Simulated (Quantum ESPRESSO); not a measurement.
**Bands by layer and vacuum level of monolayer T-HfS2, strain +3 %**

Wanted: the bands by layer, the work function or ionisation potential, and valence spectra of monolayer T-HfS2, strain +3 %. Spin–orbit coupling is left out of the bands unless a step names it.

Program: Quantum ESPRESSO 7.5. Level of theory: DFT, PBEsol, plane waves, ultrasoft GBRV pseudopotentials, scalar-relativistic. Results are calculated unless marked as measured.

## Step 1: Set-up

The cell holds 3 atoms: 2 S and 1 Hf. Its edges and angles: a = 3.749 Å, b = 3.749 Å, c = 17.859 Å, α = 90.0°, β = 90.0°, γ = 120.0°. It derives from HfS2. How the cell was made: sheets cut from a layered crystal; 1 sheet; biaxial strain (%): 3. Regions: L1, 1 atom (1 S); L2, 1 atom (1 Hf); L3, 1 atom (1 S). Vacuum lies along c.

## Step 2: Relaxation

Levels and vacuum steps follow bond lengths, so the atoms are relaxed first. A dispersion term is on.

relax.in

```
&control
  calculation = 'relax'
  prefix = 'pes'
  outdir = './tmp'
  pseudo_dir = './pp'
  tprnfor = .true.
  nstep = 45
  forc_conv_thr = 0.00117
/
&system
  ibrav = 0
  nat = 3
  ntyp = 2
  ecutwfc = 40.0
  ecutrho = 200.0
  occupations = 'smearing'
  nbnd = 20
  smearing = 'fd'
  degauss = 0.00147
  vdw_corr = 'dft-d3'
  dftd3_version = 4
/
&electrons
  conv_thr = 1.8e-08
  mixing_beta = 0.3
  electron_maxstep = 120
  mixing_mode = 'local-TF'
/
&ions
/
ATOMIC_SPECIES
S 32.0600 s_pbesol_v1.4.uspp.F.UPF
Hf 178.4900 hf_pbesol_v1.uspp.F.UPF
CELL_PARAMETERS angstrom
 3.748854105 0.000000000 0.000000000
 -1.874427053 3.246602890 0.000000000
 0.000000000 0.000000000 17.858806214
ATOMIC_POSITIONS crystal
S 0.333333333 0.666666667 0.580039119
Hf 0.000000000 0.000000000 0.500000000
S 0.666666667 0.333333333 0.419960881
K_POINTS automatic
6 6 1 0 0 0
```

Run with:

```bash
> OMP_NUM_THREADS=1 mpirun -n 4 pw.x -nk 4 -in relax.in > relax.out
```

The program printed:

```text
Program PWSCF v.7.5 starts

     This program is part of the open-source Quantum ESPRESSO suite
     for quantum simulation of materials; please cite
         "P. Giannozzi et al., J. Phys.:Condens. Matter 21 395502 (2009);
         "P. Giannozzi et al., J. Phys.:Condens. Matter 29 465901 (2017);
         "P. Giannozzi et al., J. Chem. Phys. 152 154105 (2020);
          URL
     in publications or presentations arising from this work. More details at

     Parallel version (MPI & OpenMP), running on       4 processor cores
     Number of MPI processes:                 4
     Threads/MPI process:                     1

     MPI processes distributed on     1 nodes
     82029 MiB available memory on the printing compute node when the environment starts

     Current dimensions of program PWSCF are:
     Max number of different atomic species (ntypx) = 10
     Max number of k-points (npk) =  40000
     Max angular momentum in pseudopotentials (lmaxx) =  4
     Message from routine setup:
     using ibrav=0 with symmetry is DISCOURAGED, use correct ibrav instead

     K-points division:     npool     =       4
     Subspace diagonalization in iterative solution of the eigenvalue problem:
     a serial algorithm will be used

     G-vector sticks info
     --------------------
     sticks:   dense  smooth     PW     G-vecs:    dense   smooth      PW
     Sum         685     559    163                69907    50205    8241

     Using Slab Decomposition

     bravais-lattice index     =            0
     lattice parameter (alat)  =       7.0843  a.u.
     unit-cell volume          =    1466.8197 (a.u.)^3
     number of atoms/cell      =            3
     number of atomic types    =            2
     number of electrons       =        24.00
     number of Kohn-Sham states=           20
     kinetic-energy cutoff     =      40.0000  Ry
     charge density cutoff     =     200.0000  Ry
     scf convergence threshold =      1.8E-08
     mixing beta               =       0.3000
     number of iterations used =            8  local-TF  mixing
     energy convergence thresh.=      1.0E-04
     force convergence thresh. =      1.2E-03
     Exchange-correlation= SLA  PW   PSX  PSC
                           (   1   4  10   8   0   0   0)
     nstep                     =           45

     celldm(1)=   7.084308  celldm(2)=   0.000000  celldm(3)=   0.000000
     celldm(4)=   0.000000  celldm(5)=   0.000000  celldm(6)=   0.000000

     crystal axes: (cart. coord. in units of alat)
               a(1) = (   1.000000   0.000000   0.000000 )
               a(2) = (  -0.500000   0.866025   0.000000 )
               a(3) = (   0.000000   0.000000   4.763804 )

     reciprocal axes: (cart. coord. in units 2 pi/alat)
               b(1) = (  1.000000  0.577350 -0.000000 )
               b(2) = (  0.000000  1.154701  0.000000 )
               b(3) = (  0.000000 -0.000000  0.209916 )

     PseudoPot. # 1 for S  read from file:
     ./pp/s_pbesol_v1.4.uspp.F.UPF
     Pseudo is Ultrasoft + core correction, Zval =  6.0
     Generated by new atomic code, or converted to UPF format
     Using radial grid of  907 points,  6 beta functions with:
                l(1) =   0
                l(2) =   0
                l(3) =   1
                l(4) =   1
                l(5) =   2
                l(6) =   2
     Q(r) pseudized with  8 coefficients,  rinner =    1.300   1.300   1.300
                                                       1.300   1.300

     PseudoPot. # 2 for Hf read from file:
     ./pp/hf_pbesol_v1.uspp.F.UPF
     Pseudo is Ultrasoft + core correction, Zval = 12.0
     Generated by new atomic code, or converted to UPF format
     Using radial grid of  921 points,  8 beta functions with:
                l(1) =   0
                l(2) =   0
                l(3) =   0
                l(4) =   1
                l(5) =   1
                l(6) =   2
                l(7) =   2
                l(8) =   3
     Q(r) pseudized with  6 coefficients,  rinner =    1.200   1.200   1.200
                                                       1.200   1.200   1.200
                                                       1.200

     atomic species   valence    mass     pseudopotential
     S                 6.00    32.06000     S ( 1.00)
     Hf               12.00   178.49000     Hf( 1.00)

     12 Sym. Ops., with inversion, found

   Cartesian axes

     site n.     atom                  positions (alat units)
         1        S      tau(   1) = (  -0.0000000   0.5773503   2.7631927  )
         2        Hf     tau(   2) = (   0.0000000   0.0000000   2.3819020  )
         3        S      tau(   3) = (   0.5000000   0.2886751   2.0006113  )

     --------------------------------------------
     DFT-D3 Dispersion Correction (3-body terms):
     --------------------------------------------
       Reference C6 values for interpolation:

         atom   Coordination number   C6
         S          0.000           268.01
         S          0.995           261.99
         S          1.990           251.62
         Hf         0.000          2882.48
         Hf         1.925          1560.77
         Hf         3.884           841.95

       Values used:

         atom   Coordination number  R0_AB[au]  C6      C8
         S          3.092            3.128    251.62  12327.26
         Hf         8.312            4.011    841.95 170130.07
         S          3.092            3.128    251.62  12327.26

         Molecular C6 ( Ry / a.u.^6 ) =      3680.30

     number of k points=     7  Fermi-Dirac smearing, width (Ry)=  0.0015
                       cart. coord. in units 2pi/alat
        k(    1) = (   0.0000000   0.0000000   0.0000000), wk =   0.0555556
        k(    2) = (   0.0000000   0.1924501   0.0000000), wk =   0.3333333
        k(    3) = (   0.0000000   0.3849002   0.0000000), wk =   0.3333333
        k(    4) = (   0.0000000  -0.5773503   0.0000000), wk =   0.1666667
        k(    5) = (   0.1666667   0.2886751   0.0000000), wk =   0.3333333
        k(    6) = (   0.1666667   0.4811252   0.0000000), wk =   0.6666667
        k(    7) = (   0.3333333   0.5773503   0.0000000), wk =   0.1111111

     Dense  grid:    69907 G-vectors     FFT dimensions: (  32,  32, 160)

     Smooth grid:    50205 G-vectors     FFT dimensions: (  30,  30, 135)

     Estimated max dynamical RAM per process >     161.83 MB

     Estimated total dynamical RAM >     596.13 MB

     Check: negative core charge=   -0.000014

     Initial potential from superposition of free atoms

     starting charge      21.9999, renormalised to      24.0000

[...]
iteration # 10     ecut=    40.00 Ry     beta= 0.30
     Davidson diagonalization with overlap
     ethr =  1.15E-11,  avg # of iterations =  2.0

     negative rho (up, down):  1.086E-01 0.000E+00

     total cpu time spent up to now is       58.4 secs

     total energy              =    -206.93646112 Ry
     estimated scf accuracy    <          1.9E-09 Ry

     iteration # 11     ecut=    40.00 Ry     beta= 0.30
     Davidson diagonalization with overlap
     ethr =  7.94E-12,  avg # of iterations =  1.4

     negative rho (up, down):  1.086E-01 0.000E+00

     total cpu time spent up to now is       59.1 secs

     End of self-consistent calculation

[...]
k = 0.0000-0.5774 0.0000 (  6292 PWs)   bands (ev):

[...]
k = 0.1667 0.4811 0.0000 (  6276 PWs)   bands (ev):

[...]
k = 0.3333 0.5774 0.0000 (  6297 PWs)   bands (ev):

[...]
3.4948   5.6905   6.7029   6.7037

     the Fermi energy is    -1.4650 ev

!    total energy              =    -206.93646112 Ry
     estimated scf accuracy    <          4.6E-11 Ry
     smearing contrib. (-TS)   =      -0.00000000 Ry
     internal energy E=F+TS    =    -206.93646112 Ry

     The total energy is F=E-TS. E is the sum of the following terms:
     one-electron contribution =    -603.66429900 Ry
     hartree contribution      =     301.35767268 Ry
     xc contribution           =     -91.93663733 Ry
     ewald contribution        =     187.34499851 Ry
     DFT-D3 Dispersion         =      -0.03819597 Ry

     convergence has been achieved in  11 iterations

     negative rho (up, down):  1.086E-01 0.000E+00

     Forces acting on atoms (cartesian axes, Ry/au):

     atom    1 type  1   force =     0.00000000    0.00000000    0.00003653
     atom    2 type  2   force =    -0.00000000    0.00000000    0.00000000
     atom    3 type  1   force =    -0.00000000    0.00000000   -0.00003653

     Total force =     0.000052     Total SCF correction =     0.000014
     SCF correction compared to forces is large: reduce conv_thr to get better values
     Energy error            =      1.2E-04 Ry
     Gradient error          =      3.7E-05 Ry/Bohr

     number of scf cycles    =   5
     number of bfgs steps    =   4

     energy             old  =    -206.9363362480 Ry
     energy             new  =    -206.9364611176 Ry

     CASE: energy            _new < energy            _old

     new trust radius        =       0.0001691790 bohr
     new conv_thr            =       0.0000000002 Ry

ATOMIC_POSITIONS (crystal)
S                0.3333333330        0.6666666670        0.5765210727
Hf              -0.0000000000        0.0000000000        0.5000000000
S                0.6666666670        0.3333333330        0.4234789273

     XML data file
     NEW-OLD atomic charge density approx. for the potential

     Check: negative core charge=   -0.000014

     negative rho (up, down):  1.086E-01 0.000E+00

     total cpu time spent up to now is       59.6 secs

     per-process dynamical memory:    66.3 Mb

     Self-consistent Calculation

     iteration #  1     ecut=    40.00 Ry     beta= 0.30
     Davidson diagonalization with overlap
     ethr =  1.00E-06,  avg # of iterations =  2.0

     Threshold (ethr) on eigenvalues was too large:
     Diagonalizing with lowered threshold

     Davidson diagonalization with overlap
     ethr =  2.35E-11,  avg # of iterations =  5.0

     negative rho (up, down):  1.086E-01 0.000E+00

     total cpu time spent up to now is       61.2 secs

     total energy              =    -206.93646112 Ry
     estimated scf accuracy    <          2.5E-09 Ry

     iteration #  2     ecut=    40.00 Ry     beta= 0.30
     Davidson diagonalization with overlap
     ethr =  1.04E-11,  avg # of iterations =  1.0

     negative rho (up, down):  1.086E-01 0.000E+00

     total cpu time spent up to now is       62.2 secs

     total energy              =    -206.93646112 Ry
     estimated scf accuracy    <          1.5E-09 Ry

     iteration #  3     ecut=    40.00 Ry     beta= 0.30
     Davidson diagonalization with overlap
     ethr =  6.11E-12,  avg # of iterations =  2.0

     negative rho (up, down):  1.086E-01 0.000E+00

     total cpu time spent up to now is       62.9 secs

     End of self-consistent calculation

          k = 0.0000 0.0000 0.0000 (  6229 PWs)   bands (ev):

[...]
3.4150   3.5140   3.6133   3.6133

          k = 0.0000 0.1925 0.0000 (  6253 PWs)   bands (ev):

[...]
3.3614   3.4226   3.9131   4.1176

          k = 0.0000 0.3849 0.0000 (  6258 PWs)   bands (ev):

[...]
3.6265   4.0559   4.6772   5.2741

          k = 0.0000-0.5774 0.0000 (  6292 PWs)   bands (ev):

   -64.3058 -32.9960 -32.9375 -32.8854 -13.8682 -13.4582  -6.9089  -5.1593
    -4.7078  -4.2872  -3.5259  -3.3743  -0.7750   1.2801   1.4338   3.9581
     4.0345   4.3227   4.7978   6.0266

          k = 0.1667 0.2887 0.0000 (  6249 PWs)   bands (ev):

   -64.3073 -32.9480 -32.9358 -32.8801 -14.2235 -13.5845  -5.6535  -5.6203
    -4.9149  -4.4482  -3.8066  -2.6294   0.0898   0.4269   1.6054   2.6993
     3.0838   4.2269   4.7351   5.1950

          k = 0.1667 0.4811 0.0000 (  6276 PWs)   bands (ev):

   -64.3058 -32.9773 -32.9378 -32.9042 -13.7784 -13.5604  -6.4578  -5.4820
    -4.7555  -4.2948  -4.1022  -3.2929  -0.0604   1.0949   1.3392   3.1454
     4.2509   4.8444   5.4822   5.7536

          k = 0.3333 0.5774 0.0000 (  6297 PWs)   bands (ev):

   -64.3053 -32.9517 -32.9517 -32.9346 -13.5852 -13.5852  -6.0293  -5.6267
    -5.6267  -3.9143  -3.9143  -3.8903   0.1590   1.2885   1.2885   3.4947
     3.4947   5.6901   6.7025   6.7036

     the Fermi energy is    -1.4652 ev

!    total energy              =    -206.93646112 Ry
     estimated scf accuracy    <          5.2E-11 Ry
     smearing contrib. (-TS)   =      -0.00000000 Ry
     internal energy E=F+TS    =    -206.93646112 Ry

     The total energy is F=E-TS. E is the sum of the following terms:
     one-electron contribution =    -603.65010475 Ry
     hartree contribution      =     301.35052642 Ry
     xc contribution           =     -91.93652471 Ry
     ewald contribution        =     187.33783745 Ry
     DFT-D3 Dispersion         =      -0.03819553 Ry

     convergence has been achieved in   3 iterations

     negative rho (up, down):  1.086E-01 0.000E+00

     Forces acting on atoms (cartesian axes, Ry/au):

     atom    1 type  1   force =    -0.00000000   -0.00000000   -0.00000499
     atom    2 type  2   force =     0.00000000   -0.00000000    0.00000000
     atom    3 type  1   force =     0.00000000    0.00000000    0.00000499

     Total force =     0.000007     Total SCF correction =     0.000001
     SCF correction compared to forces is large: reduce conv_thr to get better values
     Energy error            =      4.3E-09 Ry
     Gradient error          =      5.0E-06 Ry/Bohr

     bfgs converged in   6 scf cycles and   5 bfgs steps
     (criteria: energy <  1.0E-04 Ry, force <  1.2E-03 Ry/Bohr)

     End of BFGS Geometry Optimization

     Final energy             =    -206.9364611218 Ry

     File ./tmp/pes.bfgs deleted, as requested
Begin final coordinates

ATOMIC_POSITIONS (crystal)
S                0.3333333330        0.6666666670        0.5765210727
Hf              -0.0000000000        0.0000000000        0.5000000000
S                0.6666666670        0.3333333330        0.4234789273
End final coordinates

     XML data file, charge density, pseudopotentials, collected wavefunctions

     Called by init_run:

     Called by electrons:

     Called by c_bands:

     Called by *egterg:

     Called by h_psi:
                                        0.00s GPU  (     437 calls)

     General routines

     Parallel routines

=------------------------------------------------------------------------------=
   JOB DONE.
=------------------------------------------------------------------------------=
```

The job ended after 64 s (4 MPI ranks of Arm Neoverse V2, shared host; 4.2 min of CPU time).

The steps of the relaxation:

| step | energy less that of the first step (eV) | largest force (eV/Å) |
| --- | --- | --- |
| 1 | 0.0000 | 0.6495 |
| 2 | -0.0156 | 0.5141 |
| 3 | -0.0285 | 0.3630 |
| 4 | -0.0394 | 0.1333 |
| 5 | -0.0411 | 0.0009 |
| 6 | -0.0411 | 0.0001 |

The atoms that moved most (Å):

```csv
atom,dx,dy,dz,length
S1,0.000,0.000,-0.063,0.063
S3,0.000,0.000,0.063,0.063
```

The relaxed structure:

```cif
data_structure
_symmetry_space_group_name_H-M 'P 1'
_symmetry_Int_Tables_number 1
_cell_length_a 3.7489
_cell_length_b 3.7489
_cell_length_c 17.8588
_cell_angle_alpha 90.000
_cell_angle_beta 90.000
_cell_angle_gamma 120.000
_cell_volume 217.36
loop_
_atom_site_label
_atom_site_type_symbol
_atom_site_fract_x
_atom_site_fract_y
_atom_site_fract_z
_atom_site_occupancy
S1 S 0.33333 0.66667 0.57652 1
Hf2 Hf 0.00000 0.00000 0.50000 1
S3 S 0.66667 0.33333 0.42348 1
```

This step gave:

* free energy: -2815.5140 eV
* Fermi energy: -1.465 eV
* gap on the k-mesh: 1.636 eV

The relaxation ends 14 meV an atom lower, with a largest force of 1.3e-4 eV/Å.

(Part 1 of 3 ends here.)

[Logs are printed without paths, hosts, clocks, repeated set-up lines and the standing remarks that a program may print on its own settings, such as how far it seeks lower states.]

[Hosts, paths, dates, database ids (printed as entryN), source tags and the programs' standing remarks are cut or masked in the printed files.]

[Maps of the electrostatic potential energy from the unnamed code leave out the sawtooth potential of an applied field or a dipole correction, so their vacuum need not be flat; work functions include it.]
